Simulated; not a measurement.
## CaO (Fm-3m): Pb_Ca, q = +1

How does the lattice of CaO (Fm-3m) respond to Pb_Ca at charge +1, and which states lie at the filling edge? The model is a cell of 54 host atoms with 1 Ca taken out and 1 Pb put in.

Calculated with an electronic-structure code; plane-wave PAW DFT, r2SCAN; relaxation and single points of a defect supercell at fixed charge in a uniform background.

### Step 1. The starting structure

The cell holds 54 atoms: 26 Ca, 27 O and 1 Pb. Cell: a = 10.173 Å, b = 10.173 Å, c = 10.173 Å, α = 60.0°, β = 60.0°, γ = 60.0°. It derives from CaO (space group Fm-3m). Nearest the centre at fractional (0.667, 0.667, 0.333): Pb51 at 0.00 Å, O28 at 2.40 Å, O44 at 2.40 Å, O32 at 2.40 Å, O34 at 2.40 Å, O46 at 2.40 Å, O50 at 2.40 Å, Ca21 at 3.39 Å. The cell carries charge +1.

The host's dielectric constants go in as inputs: 3.85 for the electrons alone, 16.67 with the ions, computed on the host (DFPT, PBEsol, on the r2SCAN cell), and a cell off the functional's own equilibrium shifts the ionic part.

The cell's shortest repeat is 10.2 Å.

The run is spin-polarised, with the moment locked to 1 μB.

### Step 2. Relaxing the atoms, r2SCAN

Random displacements of about 0.05 Å break the site symmetry at the start, so that the relaxation can reach a distorted minimum if there is one. Forces are taken at one point at (¼, ¼, ¼). The cell holds 1 electron fewer than the neutral one, with a uniform background that keeps it neutral on the whole. The electron count is odd, so at least one spin is unpaired; this run locks the moment at 1 μB.

The input, qp1_M1.relax/input.yaml:

```yaml
crystal:
  lattice:
    - [0.0, 7.19307716, 7.19307716]
    - [7.19307716, 0.0, 7.19307716]
    - [7.19307716, 7.19307716, 0.0]
  atoms:
    - { symbol: Ca, position: [0.0, 0.0, 0.0] }
    - { symbol: O, position: [0.16666667, 0.16666667, 0.16666667] }
    - { symbol: Ca, position: [0.0, 0.0, 0.33333333] }
    - { symbol: O, position: [0.16666667, 0.16666667, 0.5] }
    - { symbol: Ca, position: [0.0, 0.0, 0.66666667] }
    - { symbol: O, position: [0.16666667, 0.16666667, 0.83333333] }
    - { symbol: Ca, position: [0.0, 0.33333333, 0.0] }
    - { symbol: O, position: [0.16666667, 0.5, 0.16666667] }
    - { symbol: Ca, position: [0.0, 0.33333333, 0.33333333] }
    - { symbol: O, position: [0.16666667, 0.5, 0.5] }
    - { symbol: Ca, position: [0.0, 0.33333333, 0.66666667] }
    - { symbol: O, position: [0.16666667, 0.5, 0.83333333] }
    - { symbol: Ca, position: [0.0, 0.66666667, 0.0] }
    - { symbol: O, position: [0.16666667, 0.83333333, 0.16666667] }
    - { symbol: Ca, position: [0.0, 0.66666667, 0.33333333] }
    - { symbol: O, position: [0.16666667, 0.83333333, 0.5] }
    - { symbol: Ca, position: [0.0, 0.66666667, 0.66666667] }
    - { symbol: O, position: [0.16666667, 0.83333333, 0.83333333] }
    - { symbol: Ca, position: [0.33333333, 0.0, 0.0] }
    - { symbol: O, position: [0.5, 0.16666667, 0.16666667] }
    - { symbol: Ca, position: [0.33333333, 0.0, 0.33333333] }
    - { symbol: O, position: [0.5, 0.16666667, 0.5] }
    - { symbol: Ca, position: [0.33333333, 0.0, 0.66666667] }
    - { symbol: O, position: [0.5, 0.16666667, 0.83333333] }
    - { symbol: Ca, position: [0.33333333, 0.33333333, 0.0] }
    - { symbol: O, position: [0.5, 0.5, 0.16666667] }
    - { symbol: Ca, position: [0.33333333, 0.33333333, 0.33333333] }
    - { symbol: O, position: [0.5, 0.5, 0.5] }
    - { symbol: Ca, position: [0.33333333, 0.33333333, 0.66666667] }
    - { symbol: O, position: [0.5, 0.5, 0.83333333] }
    - { symbol: Ca, position: [0.33333333, 0.66666667, 0.0] }
    - { symbol: O, position: [0.5, 0.83333333, 0.16666667] }
    - { symbol: Ca, position: [0.33333333, 0.66666667, 0.33333333] }
    - { symbol: O, position: [0.5, 0.83333333, 0.5] }
    - { symbol: Ca, position: [0.33333333, 0.66666667, 0.66666667] }
    - { symbol: O, position: [0.5, 0.83333333, 0.83333333] }
    - { symbol: Ca, position: [0.66666667, 0.0, 0.0] }
    - { symbol: O, position: [0.83333333, 0.16666667, 0.16666667] }
    - { symbol: Ca, position: [0.66666667, 0.0, 0.33333333] }
    - { symbol: O, position: [0.83333333, 0.16666667, 0.5] }
    - { symbol: Ca, position: [0.66666667, 0.0, 0.66666667] }
    - { symbol: O, position: [0.83333333, 0.16666667, 0.83333333] }
    - { symbol: Ca, position: [0.66666667, 0.33333333, 0.0] }
    - { symbol: O, position: [0.83333333, 0.5, 0.16666667] }
    - { symbol: Ca, position: [0.66666667, 0.33333333, 0.33333333] }
    - { symbol: O, position: [0.83333333, 0.5, 0.5] }
    - { symbol: Ca, position: [0.66666667, 0.33333333, 0.66666667] }
    - { symbol: O, position: [0.83333333, 0.5, 0.83333333] }
    - { symbol: Ca, position: [0.66666667, 0.66666667, 0.0] }
    - { symbol: O, position: [0.83333333, 0.83333333, 0.16666667] }
    - { symbol: Pb, position: [0.66666667, 0.66666667, 0.33333333] }
    - { symbol: O, position: [0.83333333, 0.83333333, 0.5] }
    - { symbol: Ca, position: [0.66666667, 0.66666667, 0.66666667] }
    - { symbol: O, position: [0.83333333, 0.83333333, 0.83333333] }
  host:
    repeats: [3, 3, 3]
    atoms:
      - { symbol: Ca, position: [0.0, 0.0, 0.0] }
      - { symbol: O, position: [0.5, 0.5, 0.5] }
total_charge: 1
basis:
  ecutwfc: 500
  xc_grid: 2
hamiltonian:
  xc: r2scan
  pseudopotentials: { kind: paw, paw: { folder: soft_1 } }
kpoints:
  mp_grid: { grid: [1, 1, 1], shift: [0.25, 0.25, 0.25] }
magnetization:
  spin_polarized: true
  initial_magnetization: 1
  spin_locking: { lock_magnetization: hard }
scf:
  occupations: { method: fixed }
  max_iter: 60
output:
  forces: true
  charged_corrections:
    epsilon: 3.85
    static_epsilon: 16.67
    defect_position: [0.666667, 0.666667, 0.333333]
relax:
  f_tol: 0.02
  max_steps: 80
  random_displacement: { amplitude: 0.05, seed: 5406 }
checkpoint:
  write: "../qp1_M1.relax.run"
  compress: false
  write_wavefunctions: true
  write_every: 100000
```

The run is started by

```
$ dft run input.yaml --threads 4 --pin off --max-ram 7536MiB --backend cpu --events-out ev --progress --plain --runs-dir out
```

Numbers of over 12 decimals in the logs are rounded to 6 here.

Log:

```text
[... repeated set-up lines and file paths are left out, and long positions are rounded to six places ...]
Warning: This run holds its total moment fixed (magnetization.spin_locking.lock_magnetization: hard) and mixes its density by anderson or broyden (scf.mixing.algorithm, typed or taken by auto). [...]
Engine: dft, aarch64-unknown-linux-gnu
Pseudopotentials: kind: paw
Pseudopotential: Ca, paw, valence charge 10, recommended cutoff 500 eV (meta_gga), soft_1/Ca.paw
Pseudopotential: O, paw, valence charge 6, recommended cutoff 500 eV (meta_gga), soft_1/O.paw
Pseudopotential: Pb, paw, valence charge 14, recommended cutoff 500 eV (meta_gga), soft_1/Pb.paw
Functional definition: r2SCAN
  parameter k0 = 0.174
  parameter k1 = 0.065
  parameter a1 = 4.9479
  exchange = r2scan_x(k0 = k0, k1 = k1, a1 = a1)
  correlation = r2scan_c
Crystal: 54 atoms, lattice volume = 744.345 Å³
Basis set: ecut = 500 eV, 18883 PW (Γ), exchange–correlation on 150×150×150 points (8 copies of the dense FFT grid, shifted against one another)
Bands: 272, of which v1, the nominal top of the filled ones, is band 218 counted from 1 (217 counted from 0)
Symmetry: 1 space group operations
k-points: 1
Non-local potential: Ca, projectors of the file, l = 0: 3, l = 1: 2, l = 2: 2
Non-local potential: O, projectors of the file, l = 0: 2, l = 1: 2, l = 2: 1
Non-local potential: Pb, projectors of the file, l = 0: 2, l = 1: 2, l = 2: 2, l = 3: 1
PAW form: soft (Blöchl's): semilocal exchange-correlation on the pseudo side does not see the compensation charge
PAW frozen core: Ca, regenerated for the run's functional (the file was generated under x = pbe(κ = 0.804, μ = 0.219515), c = pbe(β = 0.066725))
PAW frozen core: O, regenerated for the run's functional (the file was generated under x = pbe(κ = 0.804, μ = 0.219515), c = pbe(β = 0.066725))
PAW frozen core: Pb, regenerated for the run's functional (the file was generated under x = pbe(κ = 0.804, μ = 0.219515), c = pbe(β = 0.066725))
PAW one-centre angular grid: Ca, 302 points (default); XC on 160 Gauss nodes
PAW one-centre angular grid: O, 302 points (default); XC on 160 Gauss nodes
PAW one-centre angular grid: Pb, 590 points (default); XC on 160 Gauss nodes
Initial density: superposition of atomic densities (chi_scale 0.1, normalization cell, long waves kept (reshape's long-wave potential 0.27 eV rms))
Starting moments: Σ|m| = 1 μB on 54 of 54 sites
Initial wavefunctions: pseudopotential atomic-orbital guess
Functional: x = r2scan, c = r2scan; τ floored in thin density (d = 2e-4 eV/Å³)
SCF iter   1: F=—  HF=-74755.330898 eV  |F-HF|=—  |Δ(HF+E_count)|=         —  Δρ=4.40e-2 (↑4.20e-2 ↓4.40e-2)  dr2=6.78e1  dr2_τ=3.31e-1  dr2_m=6.32e-2  M=1.000 μB ∫|m|=1.088 μB  β_m=1.20  ethr=3.10e-3  ⟨swp⟩=8.0  Hψ=1700  notcnv=0  defer=108
preconditioner: auto → Resta (q_TF=auto, 2.495 Å⁻¹)  ε∞=3.2  [insulator: Δε(μ)=0.127 eV  Ē_g=18.137 eV  n_scr=180 (ndim 8)  ℏωp=26.6 eV  f_vac=0.000  ε∞_Penn≈3.2]
spin=Collinear: Resta preconditioning applied to the charge; magnetization (m = ρ↑ − ρ↓) channel mixes plain (no charge-response kernel on spin).
SCF iter   2: F=—  HF=-74746.737145 eV  |F-HF|=—  |Δ(HF+E_count)|=    8.59e0  Δρ=2.03e-2 (↑2.02e-2 ↓2.03e-2)  dr2=1.84e1  dr2_τ=2.04e-1  dr2_m=9.57e-3  M=1.000 μB ∫|m|=1.199 μB  β_m=1.20  ethr=3.10e-3  ⟨swp⟩=8.0  Hψ=1080  notcnv=0  defer=103  κ⁻¹=1.0e0(r=1)
SCF iter   3: F=—  HF=-74744.505683 eV  |F-HF|=—  |Δ(HF+E_count)|=    2.23e0  Δρ=1.21e-2 (↑1.21e-2 ↓1.20e-2)  dr2=6.44e0  dr2_τ=5.31e-2  dr2_m=2.30e-3  M=1.000 μB ∫|m|=1.240 μB  β_m=1.20  ethr=3.10e-3  ⟨swp⟩=2.5  Hψ=753  notcnv=0  defer=102  κ⁻¹=6.2e-2(r=2)
SCF iter   4: F=—  HF=-74744.894387 eV  |F-HF|=—  |Δ(HF+E_count)|=   3.89e-1  Δρ=4.93e-3 (↑4.87e-3 ↓4.93e-3)  dr2=5.89e-1  dr2_τ=9.98e-3  dr2_m=7.99e-4  M=1.000 μB ∫|m|=1.261 μB  β_m=1.20  ethr=1.48e-3  ⟨swp⟩=6.0  Hψ=939  notcnv=0  defer=102  κ⁻¹=8.3e-3(r=3)
SCF iter   5: F=—  HF=-74745.002946 eV  |F-HF|=—  |Δ(HF+E_count)|=   1.09e-1  Δρ=3.19e-3 (↑3.19e-3 ↓3.16e-3)  dr2=2.06e-1  dr2_τ=4.32e-3  dr2_m=5.08e-5  M=1.000 μB ∫|m|=1.253 μB  β_m=1.20  ethr=1.35e-4  ⟨swp⟩=5.5  Hψ=763  notcnv=0  defer=105  κ⁻¹=1.5e-3(r=4)
SCF iter   6: F=—  HF=-74745.047100 eV  |F-HF|=—  |Δ(HF+E_count)|=   4.42e-2  Δρ=8.73e-4 (↑8.55e-4 ↓8.73e-4)  dr2=1.56e-2  dr2_τ=3.40e-4  dr2_m=8.23e-5  M=1.000 μB ∫|m|=1.260 μB  β_m=1.20  ethr=4.74e-5  ⟨swp⟩=6.0  Hψ=690  notcnv=0  defer=105  κ⁻¹=2.4e-4(r=5)
SCF iter   7: F=—  HF=-74745.052348 eV  |F-HF|=—  |Δ(HF+E_count)|=   5.25e-3  Δρ=3.64e-4 (↑3.64e-4 ↓3.62e-4)  dr2=2.07e-3  dr2_τ=7.11e-5  dr2_m=1.75e-5  M=1.000 μB ∫|m|=1.265 μB  β_m=1.20  ethr=3.58e-6  ⟨swp⟩=5.0  Hψ=650  notcnv=0  defer=105  κ⁻¹=4.9e-5(r=6)
SCF iter   8: F=—  HF=-74745.054879 eV  |F-HF|=—  |Δ(HF+E_count)|=   2.53e-3  Δρ=2.14e-4 (↑2.14e-4 ↓2.11e-4)  dr2=5.64e-4  dr2_τ=2.65e-5  dr2_m=4.75e-6  M=1.000 μB ∫|m|=1.264 μB  β_m=1.20  ethr=4.77e-7  ⟨swp⟩=2.0  Hψ=775  notcnv=0  defer=105  κ⁻¹=9.5e-6(r=7)
SCF iter   9: F=—  HF=-74745.055351 eV  |F-HF|=—  |Δ(HF+E_count)|=   4.71e-4  Δρ=8.83e-5 (↑8.75e-5 ↓8.83e-5)  dr2=9.92e-5  dr2_τ=3.99e-6  dr2_m=9.97e-7  M=1.000 μB ∫|m|=1.263 μB  β_m=1.20  ethr=1.30e-7  ⟨swp⟩=2.0  Hψ=880  notcnv=0  defer=105  κ⁻¹=1.6e-6(r=8)
SCF iter  10: F=—  HF=-74745.055420 eV  |F-HF|=—  |Δ(HF+E_count)|=   6.95e-5  Δρ=3.48e-5 (↑3.18e-5 ↓3.48e-5)  dr2=1.88e-5  dr2_τ=4.74e-7  dr2_m=2.18e-7  M=1.000 μB ∫|m|=1.263 μB  β_m=1.20  ethr=2.28e-8  ⟨swp⟩=2.0  Hψ=773  notcnv=0  defer=105  κ⁻¹=1.5e-6(r=8)
SCF iter  11: F=-74745.055425 eV  HF=-74745.055425 eV  |F-HF|=3.10e-7  |Δ(HF+E_count)|=   4.29e-6  Δρ=9.04e-6 (↑8.74e-6 ↓9.04e-6)  dr2=1.33e-6  dr2_τ=3.27e-8  dr2_m=2.86e-8  M=1.000 μB ∫|m|=1.263 μB  ethr=2.30e-9  ⟨swp⟩=4.5  Hψ=1520  notcnv=0
SCF 1 converged in 11 iterations: F = -74745.055425 eV  dr2 = 1.33e-6
  greatest PAW one-centre occupation: 0.995 electrons in one spin orbital (limit 2), on the Ca atom at site 34 (counted from 0), in its partial waves of l = 0
relax step   1: F+E_penalty+E_count = -74745.05542497 eV  Δ(F+E_penalty+E_count) = +0.000e0 eV  max|allowed force component| = 9.660e-1 eV/Å  Δτ_max = 0.0000 Å  (11 SCF iters, dr2 threshold 1.00e-5 eV, accepted)
[... the SCF cycles and remarks between the steps are left out from here to the last step ...]
relax step   2: F+E_penalty+E_count = -74744.72482948 eV  Δ(F+E_penalty+E_count) = +3.306e-1 eV  max|allowed force component| = 1.168e0 eV/Å  Δτ_max = 0.1697 Å  (8 SCF iters, dr2 threshold 5.83e-5 eV, rejected (line search))
relax step   3: F+E_penalty+E_count = -74745.78132400 eV  Δ(F+E_penalty+E_count) = -7.259e-1 eV  max|allowed force component| = 2.577e-2 eV/Å  Δτ_max = 0.0782 Å  (12 SCF iters, accepted)
SCF iter   1: F=—  HF=-74745.778701 eV  |F-HF|=—  |Δ(HF+E_count)|=         —  Δρ=1.88e-4 (↑1.55e-4 ↓1.88e-4)  dr2=7.27e-4  dr2_τ=2.41e-3  dr2_m=1.45e-5  M=1.000 μB ∫|m|=1.260 μB  β_m=1.20  ethr=2.30e-6  ⟨swp⟩=5.0  Hψ=1089  notcnv=0  defer=104
SCF iter   2: F=—  HF=-74745.780672 eV  |F-HF|=—  |Δ(HF+E_count)|=   1.97e-3  Δρ=1.08e-4 (↑1.08e-4 ↓1.07e-4)  dr2=3.15e-4  dr2_τ=5.80e-6  dr2_m=4.61e-7  M=1.000 μB ∫|m|=1.260 μB  β_m=1.20  ethr=1.67e-7  ⟨swp⟩=2.0  Hψ=1022  notcnv=0  defer=104  κ⁻¹=1.0e0(r=1)
SCF iter   3: F=—  HF=-74745.780636 eV  |F-HF|=—  |Δ(HF+E_count)|=   3.58e-5  Δρ=6.62e-5 (↑6.54e-5 ↓6.62e-5)  dr2=1.12e-4  dr2_τ=2.05e-6  dr2_m=5.19e-8  M=1.000 μB ∫|m|=1.260 μB  β_m=1.20  ethr=7.24e-8  ⟨swp⟩=1.5  Hψ=446  notcnv=0  defer=100  κ⁻¹=2.2e-2(r=2)
SCF iter   4: F=—  HF=-74745.780621 eV  |F-HF|=—  |Δ(HF+E_count)|=   1.52e-5  Δρ=2.18e-5 (↑2.18e-5 ↓2.12e-5)  dr2=9.81e-6  dr2_τ=2.51e-7  dr2_m=2.59e-8  M=1.000 μB ∫|m|=1.260 μB  β_m=1.20  ethr=2.58e-8  ⟨swp⟩=2.0  Hψ=808  notcnv=0  defer=99  κ⁻¹=1.4e-3(r=3)
SCF iter   5: F=—  HF=-74745.782044 eV  |F-HF|=—  |Δ(HF+E_count)|=   1.42e-3  Δρ=1.09e-5 (↑1.08e-5 ↓1.09e-5)  dr2=2.32e-6  dr2_τ=5.79e-8  dr2_m=8.70e-9  M=1.000 μB ∫|m|=1.260 μB  β_m=1.20  ethr=2.26e-9  ⟨swp⟩=3.0  Hψ=678  notcnv=0  defer=99  κ⁻¹=3.1e-4(r=4)
SCF iter   6: F=—  HF=-74745.782044 eV  |F-HF|=—  |Δ(HF+E_count)|=   3.86e-7  Δρ=3.73e-6 (↑3.64e-6 ↓3.73e-6)  dr2=1.93e-7  dr2_τ=8.44e-9  dr2_m=8.55e-9  M=1.000 μB ∫|m|=1.260 μB  β_m=1.20  ethr=5.34e-10  ⟨swp⟩=2.0  Hψ=822  notcnv=0  defer=99  κ⁻¹=8.4e-5(r=5)
SCF iter   7: F=-74745.782044 eV  HF=-74745.782044 eV  |F-HF|=4.14e-8  |Δ(HF+E_count)|=   1.28e-7  Δρ=2.30e-6 (↑2.30e-6 ↓2.27e-6)  dr2=5.46e-8  dr2_τ=2.77e-9  dr2_m=1.85e-10  M=1.000 μB ∫|m|=1.260 μB  ethr=2.30e-11  ⟨swp⟩=4.0  Hψ=1564  notcnv=0
SCF 4 converged in 7 iterations: F = -74745.782044 eV  dr2 = 5.46e-8
relax step   4: F+E_penalty+E_count = -74745.78204424 eV  Δ(F+E_penalty+E_count) = -7.202e-4 eV  max|allowed force component| = 3.409e-3 eV/Å  Δτ_max = 0.0051 Å  (7 SCF iters, accepted)
NSCF: frozen V_eff on 1 k-points
the band table was solved once a step of the walk had ended and its energy, with any forces and stress, was formed, with the checks that follow a solve (2464 applications of the Hamiltonian). They found nothing against the state; [...]
iter 1 solved again at ethr=1.26e-11 eV; its pass at ethr=3.10e-3 eV (dr2=5.47e-8 eV) is discarded
SCF iter   1: F=—  HF=-74745.782044 eV  |F-HF|=—  |Δ(HF+E_count)|=         —  Δρ=2.30e-6 (↑2.30e-6 ↓2.27e-6)  dr2=5.47e-8  dr2_τ=2.77e-9  dr2_m=1.84e-10  M=1.000 μB ∫|m|=1.260 μB  β_m=1.20  ethr=1.26e-11  ⟨swp⟩=1.0  Hψ=1510  notcnv=0
SCF iter   2: F=-74745.782044 eV  HF=-74745.782044 eV  |F-HF|=2.73e-8  |Δ(HF+E_count)|=   2.00e-8  Δρ=1.66e-6 (↑1.66e-6 ↓1.66e-6)  dr2=3.00e-8  dr2_τ=1.44e-9  dr2_m=7.71e-12  M=1.000 μB ∫|m|=1.260 μB  ethr=1.26e-11  ⟨swp⟩=2.5  Hψ=1069  notcnv=0
SCF 5 converged in 2 iterations: F = -74745.782044 eV  dr2 = 3.00e-8
NSCF: frozen V_eff on 1 k-points
the band table was solved once a step of the walk had ended and its energy, with any forces and stress, was formed, with the checks that follow a solve (1777 applications of the Hamiltonian). They found nothing against the state; [...]
SCF converged after 2 iterations
Stability not checked: this state was not tested for a lower state beside it, because the mixer in use, unlike msr1, does not test its closes by its own steps (another_mixer; see scf.mixing.algorithm and scf.lower_state_search)
Magnetization: 1.0000 μB (218.0000 up, 217.0000 down)
Absolute magnetization: 1.1871 μB (∫|ρ↑−ρ↓|, with the PAW one-centre terms)
Spin contamination: 0.0040 ħ² per cell (⟨S²⟩ above its minimum at these occupations)
Per-site moments (μB) at R_I (Å): [(0.00323372, 0.982784), (-0.000111564, 0.980965), (-3.543708025653662e-5, 0.989665), [... 51 left out ...]
Free energy (F): -74745.782044 eV
Harris-Foulkes:  -74745.782044 eV  (|F-HF|=2.73e-8)
Internal energy: -74745.782044 eV  (E = F + TS)
E sigma→0 (E₀):  -74745.782044 eV
Fermi energy:    8.697561 (↑ 8.697561, ↓ 7.547188) eV
--- Per-component energies (eV) ---
  E_band       = -2915.465878
  E_kinetic    = 11546.215818
  E_local      = -24157.244025  (includes V_loc(G=0)·N_el)
  E_nonlocal   = 4032.719230
  E_hartree    = 8072.645209
  E_xc         = -5460.223020
  E_vxc        = -7651.723012  (∫ρ·V_xc dr)
  E_paw        = -37517.482506  (= ΣΔE_a)
  E_vpaw       = -3302.382870  (= ΣTr[D̂ρ^β])
  E_aug_tail   = 0.007189  (compensation charges beyond the density's cutoff)
  E_vtau       = 471.651318  (kinetic-family band-sum trace: ∫τ·v_τ [+ j·A + Jᵃ·Aᵃ] dr)
  E_ewald      = -31256.785527
  E_core_change = -5.634412  (= ΣΔE_core)
  E_smearing   = -0.000000  (= −TS)
  E_closure    = 0.000000  (closes the sum)
  E_deformation_potential = 19.399381  (in the stress; not in F)
  Σ components = -74745.782044   (vs F -74745.782044, Δ=0.00e0)
--- Forces (eV/Å), atoms counted from 1 ---
  atom   1  Ca    -0.00162896     0.00037284     0.00339650
  atom   2  O     -0.00075106    -0.00031532     0.00150514
  [... 25 atoms left out ...]
  atom  28  O     -0.00338477     0.00096851     0.00440546
  [... 3 atoms left out ...]
  atom  32  O      0.00034691     0.00270623     0.00158557
  atom  33  Ca    -0.00076510    -0.00029984    -0.00037705
  atom  34  O     -0.00269163    -0.00169329     0.00265730
  atom  35  Ca     0.00048028    -0.00062305     0.00148906
  [... 8 atoms left out ...]
  atom  44  O      0.00264866     0.00095581    -0.00184393
  atom  45  Ca     0.00048886     0.00004253     0.00143809
  atom  46  O     -0.00119752    -0.00215126     0.00025822
  [... 3 atoms left out ...]
  atom  50  O      0.00298537    -0.00104135    -0.00217618
  atom  51  Pb    -0.00069074    -0.00006028     0.00058871
  [... 3 atoms left out ...]
  max |Σ_I F_I| component: 6.11e-2 eV/Å
--- Charged-cell corrections in eV (Makov–Payne, q = +1.000 e, ε = 16.670) ---
  F (periodic)     = -74745.782044  (uncorrected; the corrections below are reported, never added to it)
  E_corr1          = +0.137647  (monopole, q²α_M/2εL)
  F Makov-Payne    = -74745.644397  (F + E_corr1; no measured alignment; for a localised charge, not one spread in a band: unchecked)
  no potential alignment in this run, which stands beside a crystal: run the host's input off dft write-host-input, and read the two finished runs by dft place-levels (neither reads a slab, a wire or a sheet, whose cell leaves a vacuum)
--- Band table (eV) ---
  k-point 0 ↑: bands = ["-31.3703", "-31.3328", "-31.3179", "-31.3175", [... 264 left out ...] "16.1054", "16.1067", "16.1068", "16.1323"]
  k-point 0 ↓: bands = ["-31.3688", "-31.3314", "-31.3171", "-31.3167", [... 264 left out ...] "16.1088", "16.1144", "16.1145", "16.1420"]
--- Relaxed structure (4 steps of the walk, 3 accepted, 0 SCFs on fresh bases) ---
  F+E_penalty+E_count = -74745.78204424 eV   max|allowed force component| = 3.409e-3 eV/Å
  atoms:
    - { symbol: Ca, position: [0.001573, 0.001399, -0.001840] }
    - { symbol: O, position: [0.167251, 0.167066, 0.165922] }
    [... 25 atoms left out ...]
    - { symbol: O, position: [0.499750, 0.499649, 0.499969] }
    [... 3 atoms left out ...]
    - { symbol: O, position: [0.499809, 0.834258, 0.165286] }
    - { symbol: Ca, position: [0.331112, 0.666996, 0.332637] }
    - { symbol: O, position: [0.499980, 0.834374, 0.500095] }
    - { symbol: Ca, position: [0.331108, 0.667006, 0.668795] }
    [... 8 atoms left out ...]
    - { symbol: O, position: [0.834465, 0.499673, 0.165262] }
    - { symbol: Ca, position: [0.667168, 0.330930, 0.332635] }
    - { symbol: O, position: [0.834586, 0.499807, 0.500069] }
    [... 3 atoms left out ...]
    - { symbol: O, position: [0.834616, 0.834345, 0.165443] }
    - { symbol: Pb, position: [0.667188, 0.667018, 0.332715] }
    [... 3 atoms left out ...]
```

The job ended after 3 min (4 threads of Arm Neoverse V1, shared host; peak memory 3.2 GiB; 12 min of CPU time).

Relaxation path:

| step | energy less that of the first step (eV) | largest force component (eV/Å) |
| --- | --- | --- |
| 1 | 0.0000 | 0.9660 |
| 2 | 0.3306 | 1.1685 |
| 3 | -0.7259 | 0.0258 |
| 4 | -0.7266 | 0.0034 |

Relaxation step 2 was tried and not accepted.

The atoms that moved most (Å, from the sites as typed, ahead of the random displacement, the mean shift of all atoms taken out):

| atom | dx | dy | dz | length |
| --- | --- | --- | --- | --- |
| Ca53 | 0.020 | 0.020 | 0.001 | 0.029 |
| Ca39 | 0.020 | 0.000 | 0.020 | 0.029 |
| Ca15 | 0.001 | 0.020 | 0.020 | 0.029 |
| Ca45 | -0.020 | -0.001 | -0.020 | 0.029 |
| Ca33 | 0.000 | -0.020 | -0.020 | 0.029 |
| Ca49 | -0.020 | -0.020 | 0.000 | 0.028 |
| Ca35 | 0.020 | 0.000 | -0.020 | 0.028 |
| Ca21 | 0.020 | -0.020 | 0.000 | 0.028 |

The largest force component ends at 0.0034 eV/Å, within the tolerance of 0.02 eV/Å. The energy fell by 0.73 eV, counted from the randomly displaced start.

Neighbours of Pb51 at the end:

| atom | distance (Å) |
| --- | --- |
| O34 | 2.408 |
| O46 | 2.408 |
| O50 | 2.408 |
| O44 | 2.408 |
| O28 | 2.408 |
| O32 | 2.408 |
| Ca47 | 3.419 |
| Ca35 | 3.419 |
| Ca21 | 3.419 |
| Ca13 | 3.419 |
| Ca9 | 3.419 |
| Ca37 | 3.419 |
| Ca33 | 3.419 |
| Ca45 | 3.419 |
| Ca39 | 3.419 |
| Ca53 | 3.419 |

[end of part 1 of 2]

[Logs are printed without paths, hosts, clocks, repeated set-up lines and the standing remarks that a program may print on its own settings, such as how far it seeks lower states.]

[Hosts, paths, dates, database ids (printed as entryN), source tags and the programs' standing remarks are cut or masked in the printed files.]

[A defect's name tells the site on which it was built; relaxed atoms can leave that site.]

[For some hosts the program warned that the k-mesh of the response run may be too coarse for force constants and the static dielectric constant; such warnings are not shown here.]
